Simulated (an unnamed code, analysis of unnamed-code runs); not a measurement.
# Cu_Li (+1) in a 64-atom cell of LiCl (Fm-3m), part 3 of 3

How does the lattice of LiCl (Fm-3m) respond to Cu_Li at charge +1, and which states lie at the filling edge? The model is a cell of 64 host atoms with 1 Li taken out and 1 Cu put in.

unnamed code; plane-wave PAW DFT, LDA; relaxation and single points of a defect supercell at fixed charge in a uniform background.

So far. Step 3 (Single point on the relaxed structure): Under LDA at the zone centre alone, the highest filled state is spin down, spread over 3 of 64 atoms, and the lowest empty one, 0.18 eV above it, is spin down, spread over 4 of 64 atoms.

## Step 4: A twin run

Level of this step: plane-wave PAW DFT, LDA; relaxation of a defect supercell at fixed charge, one choice changed (unnamed code).

The first relaxation is repeated from another random start, with a change in its input.

File qp1_M1.try0/input.yaml:

```yaml
crystal:
  lattice:
    - [9.92897872, 0.0, 0.0]
    - [0.0, 9.92897872, 0.0]
    - [0.0, 0.0, 9.92897872]
  atoms:
    - { symbol: Li, position: [0.0, 0.0, 0.0] }
    - { symbol: Li, position: [0.0, 0.25, 0.25] }
[... 9 atom lines left out ...]
    - { symbol: Li, position: [0.25, 0.25, 0.5] }
[... 6 atom lines left out ...]
    - { symbol: Li, position: [0.25, 0.5, 0.25] }
[... 7 atom lines left out ...]
    - { symbol: Li, position: [0.25, 0.5, 0.75] }
[... 3 atom lines left out ...]
    - { symbol: Cl, position: [0.25, 0.5, 0.5] }
[... 2 atom lines left out ...]
    - { symbol: Li, position: [0.5, 0.25, 0.25] }
[... 7 atom lines left out ...]
    - { symbol: Li, position: [0.5, 0.25, 0.75] }
[... 3 atom lines left out ...]
    - { symbol: Cl, position: [0.5, 0.25, 0.5] }
[... 6 atom lines left out ...]
    - { symbol: Cl, position: [0.5, 0.5, 0.25] }
[... 3 atom lines left out ...]
    - { symbol: Cu, position: [0.5, 0.5, 0.5], spin: 1.0 }
[... 3 atom lines left out ...]
    - { symbol: Cl, position: [0.5, 0.5, 0.75] }
    - { symbol: Cl, position: [0.5, 0.75, 0.5] }
    - { symbol: Cl, position: [0.75, 0.5, 0.5] }
    - { symbol: Cl, position: [0.75, 0.75, 0.75] }
  host:
    repeats: [2, 2, 2]
    atoms:
      - { symbol: Li, position: [0.0, 0.0, 0.0] }
      - { symbol: Li, position: [0.0, 0.5, 0.5] }
      # ... 6 more atoms of the perfect host
total_charge: 1
basis:
  ecutwfc: 420
  xc_grid: 2
hamiltonian:
  xc: lda
kpoints:
  mp_grid: { grid: [1, 1, 1] }
magnetization:
  spin_polarized: true
  initial_magnetization: 1
  spin_locking: { lock_magnetization: hard }
scf:
  occupations: { method: fermi_dirac, width: 0.01 }
  max_iter: 100
output:
  forces: true
  charged_corrections:
    epsilon: 3.15
    static_epsilon: 9.36
    defect_position: [0.5, 0.5, 0.5]
relax:
  f_tol: 0.01
  max_steps: 40
  random_displacement: { amplitude: 0.1, seed: 750 }
```

Command:

```console
$ dft run input.yaml --threads 4 --pin off --max-ram 7536MiB --backend cpu --events-out ev --progress --plain --runs-dir out
```

Numbers of over 12 decimals in the logs are rounded to 6 here.

The log of the run:

```text
[...]
Crystal: 64 atoms, lattice volume = 978.845 Å³
Basis set: ecut = 420 eV, 19213 PW (Γ), exchange–correlation on 144×144×144 points (8 copies of the dense FFT grid, shifted against one another)
Bands: 232, of which v1, the nominal top of the filled ones, is band 168 counted from 1 (167 counted from 0)
Symmetry: 1 space group operations
k-points: 1
[...]
Starting moments: Σ|m| = 1 μB on 1 of 64 sites
[...]
SCF iter   1: F=—  HF=-46346.545631 eV  |F-HF|=—  |Δ(HF+E_count)|=         —  Δρ=4.70e-2 (↑2.01e-2 ↓4.70e-2)  dr2=3.52e1  dr2_m=2.11e0  M=1.000 μB ∫|m|=1.025 μB  β_m=0.30  ethr=3.10e-3  ⟨swp⟩=8.0  Hψ=2295  notcnv=0  defer=101
[...]
spin=Collinear: Kerker preconditioning applied to the charge; magnetization (m = ρ↑ − ρ↓) channel mixes plain (no charge-response kernel on spin).
SCF iter   2: F=—  HF=-46339.263871 eV  |F-HF|=—  |Δ(HF+E_count)|=    7.28e0  Δρ=2.57e-2 (↑1.08e-2 ↓2.57e-2)  dr2=1.36e1  dr2_m=1.03e0  M=1.000 μB ∫|m|=1.029 μB  β_m=0.44  ethr=3.10e-3  ⟨swp⟩=3.0  Hψ=1092  notcnv=0  defer=116
[...]
SCF iter  20: F=-46336.001044 eV  HF=-46336.001044 eV  |F-HF|=2.10e-9  |Δ(HF+E_count)|=   1.07e-8  Δρ=4.82e-7 (↑1.36e-7 ↓4.82e-7)  dr2=2.45e-9  dr2_m=4.07e-10  M=1.000 μB ∫|m|=1.051 μB  ethr=5.00e-11  ⟨swp⟩=2.0  Hψ=805  notcnv=0
SCF 1 converged in 20 iterations: F = -46336.001044 eV  dr2 = 2.45e-9
[...]
relax step   1: F+E_penalty+E_count = -46336.00104434 eV  Δ(F+E_penalty+E_count) = +0.000e0 eV  max|allowed force component| = 1.001e0 eV/Å  Δτ_max = 0.0000 Å  (20 SCF iters, dr2 threshold 2.50e-6 eV, accepted)
[...]
relax step   2: F+E_penalty+E_count = -46336.97008423 eV  Δ(F+E_penalty+E_count) = -9.690e-1 eV  max|allowed force component| = 3.275e-1 eV/Å  Δτ_max = 0.1720 Å  (10 SCF iters, dr2 threshold 6.26e-5 eV, accepted)
[...]
relax step   5: F+E_penalty+E_count = -46337.32512634 eV  Δ(F+E_penalty+E_count) = -2.475e-2 eV  max|allowed force component| = 1.086e-1 eV/Å  Δτ_max = 0.1281 Å  (8 SCF iters, dr2 threshold 1.46e-6 eV, accepted)
[...]
relax step   7: F+E_penalty+E_count = -46337.32960092 eV  Δ(F+E_penalty+E_count) = -3.378e-4 eV  max|allowed force component| = 7.860e-3 eV/Å  Δτ_max = 0.0098 Å  (7 SCF iters, accepted)
NSCF: frozen V_eff on 1 k-points
[...]
SCF converged after 7 iterations
[...]
Magnetization: 1.0000 μB (168.0000 up, 167.0000 down)
Absolute magnetization: 1.0689 μB (∫|ρ↑−ρ↓|, with the PAW one-centre terms)
[...]
Per-site moments (μB) at R_I (Å): [(3.19466387081347e-6, 1.025683), (3.3317200473689402e-6, 1.015210), (3.3388978139041627e-6, 1.015215), [... 61 left out ...]
Free energy (F): -46337.329601 eV
[...]
Internal energy: -46337.329580 eV  (E = F + TS)
E sigma→0 (E₀):  -46337.329590 eV
Entropy (-TS):   -0.000021 eV (-0.000 meV/atom)
Fermi energy:    3.446428 (↑ 5.826506, ↓ 3.446428) eV
[...]
--- Forces (eV/Å), atoms counted from 1 ---
  atom   1  Li     0.00003038    -0.00000285     0.00003826
  atom   2  Li     0.00001783    -0.00016287     0.00059843
  [... 9 atoms left out ...]
  atom  12  Li     0.00051914     0.00052982     0.00000544
  [... 6 atoms left out ...]
  atom  19  Li    -0.00152143     0.00003003     0.00225631
  [... 11 atoms left out ...]
  atom  31  Cl    -0.00140659    -0.00002824    -0.00004971
  [... 2 atoms left out ...]
  atom  34  Li    -0.00001628    -0.00128925     0.00226246
  [... 11 atoms left out ...]
  atom  46  Cl     0.00003991    -0.00119313     0.00002356
  [... 6 atoms left out ...]
  atom  53  Cl     0.00003640    -0.00007827     0.00786050
  [... 3 atoms left out ...]
  atom  57  Cu    -0.00001682    -0.00011029     0.00007572
  [... 3 atoms left out ...]
  atom  61  Cl     0.00001045    -0.00000726    -0.00763625
  atom  62  Cl     0.00003984     0.00120437    -0.00002146
  atom  63  Cl     0.00137627    -0.00000951    -0.00001313
  [... 1 atom left out ...]
  max |Σ_I F_I| component: 3.57e-7 eV/Å
--- Charged-cell corrections in eV (Makov–Payne, q = +1.000 e, ε = 9.360) ---
[...]
E_corr1          = +0.219809  (monopole, q²α_M/2εL)
[...]
--- Band table (eV) ---
[...]
--- Relaxed structure (7 steps of the walk, 7 accepted, 0 SCFs on fresh bases) ---
  F+E_penalty+E_count = -46337.32960092 eV   max|allowed force component| = 7.860e-3 eV/Å
  atoms:
    - { symbol: Li, position: [-0.000519, -0.001079, 0.000764] }
    - { symbol: Li, position: [-0.000518, 0.248101, 0.248636] }
[...]
- { symbol: Li, position: [0.243979, 0.243413, 0.500765] }
[...]
- { symbol: Li, position: [0.248831, 0.498919, 0.243060] }
[...]
- { symbol: Cl, position: [0.267627, 0.498924, 0.500767] }
[...]
- { symbol: Li, position: [0.499485, 0.248252, 0.243062] }
    [... 11 atoms left out ...]
    - { symbol: Cl, position: [0.499483, 0.267050, 0.500764] }
    [... 6 atoms left out ...]
    - { symbol: Cl, position: [0.499482, 0.498923, 0.242601] }
    [... 3 atoms left out ...]
    - { symbol: Cu, position: [0.499485, 0.498925, 0.500758] }
    [... 3 atoms left out ...]
    - { symbol: Cl, position: [0.499485, 0.498921, 0.758924] }
    - { symbol: Cl, position: [0.499484, 0.730796, 0.500767] }
    - { symbol: Cl, position: [0.731343, 0.498923, 0.500765] }
    [... 1 atom left out ...]
```

The job ended after 83 s (4 threads of Arm Neoverse V1, shared host; peak memory 1.5 GiB; 5.4 min of CPU time).

The change under test: another random start. Keys that steer the run, such as step limits, occupations and the start, can differ too, as the input shows.

The steps of the relaxation:

```csv
step,energy less that of the first step (eV),largest force component (eV/Å)
1,0.0000,1.0006
2,-0.9690,0.3275
3,-1.2825,0.3757
4,-1.2993,0.1198
5,-1.3241,0.1086
6,-1.3282,0.0236
7,-1.3286,0.0079
```

The atoms that moved most (Å, from the sites as typed, ahead of the random displacement, the mean shift of all atoms taken out):

```
atom      dx      dy      dz  length
Cl31   0.180   0.000   0.000   0.180
Cl63  -0.180   0.000   0.000   0.180
Cl46   0.000   0.180   0.000   0.180
Cl62   0.000  -0.180   0.000   0.180
Cl53   0.000   0.000  -0.081   0.081
Cl61   0.000   0.000   0.081   0.081
Li60   0.055   0.055   0.000   0.077
Li44   0.055  -0.055   0.000   0.077
```

With the change (another random start) the relaxation ends 0.000 eV above the first, level with it.

From the caveats of place-levels on the LDA run of this state at the zone centre alone, each cut to its opening words:

- charge +1 (1 μB): its only k-point is the zone centre, where a defect's energies can be off by tenths of an eV or more
- charge +1 (1 μB): flagged: stability check not made

The relaxation ends 21 meV an atom lower than the displaced start, with a largest force component of 0.0079 eV/Å.

## Step 5: Outcome

| Item | Value |
| --- | --- |
| charge | +1 |
| total moment | 1.00 μB, locked in the input |
| energy gained in the first finished relaxation of this state as set up | 0.63 eV, from the randomly displaced start |
| largest displacement from the ideal sites | 0.18 Å |
| neighbours of Cu57 | Cl 2.30, Cl 2.30, Cl 2.30, Cl 2.30, Cl 2.56, Cl 2.56 Å |
| move of Cu57 off its site | 0.00 Å |
| highest filled state at the first k-point | spin down, spread over 3 of 64 atoms |
| lowest empty state at the first k-point | 0.18 eV above it, spin down, spread over 4 of 64 atoms |
| largest moment in an atom's sphere | 0.50 μB on Cu57 |
| largest contact hyperfine coupling | -160 MHz (63Cu, Cu57) |

At charge +1 the cell relaxes by 0.63 eV from its start (a figure that depends in part on that start) in its first finished relaxation; after the last one (LDA) atoms stand up to 0.18 Å from the ideal sites; at the first k-point the highest filled state is spread over 3 of 64 atoms and the lowest empty one lies 0.18 eV above it. place-levels (LDA) holds charge +1 at 1 μB. The energy fell by 0.632 eV from the randomly displaced start; against the sites as typed, Cl62 ends farthest off, by 0.18 Å, once the mean shift is taken out. Against a neutral run at the same places, place-levels reads the difference in charge as narrow (1.43 Å where it is widest against the cell, wide from 1.72 Å); the carrier so read can be that of either run. With the change (another random start) the relaxation ends 0.000 eV above the first, level with it. What this leaves open: sampling at the zone centre alone can move energies of charged and open-shell states by tenths of an eV or more in cells of this size; LDA makes the gap too small and tends to spread out bound carriers.

[Logs are printed without paths, hosts, clocks, repeated set-up lines and the standing remarks that a program may print on its own settings, such as how far it seeks lower states.]

[Hosts, paths, dates, database ids (printed as entryN), source tags and the programs' standing remarks are cut or masked in the printed files.]

[A defect's name tells the site on which it was built; relaxed atoms can leave that site.]

[For some hosts the program warned that the k-mesh of the response run may be too coarse for force constants and the static dielectric constant; such warnings are not shown here.]
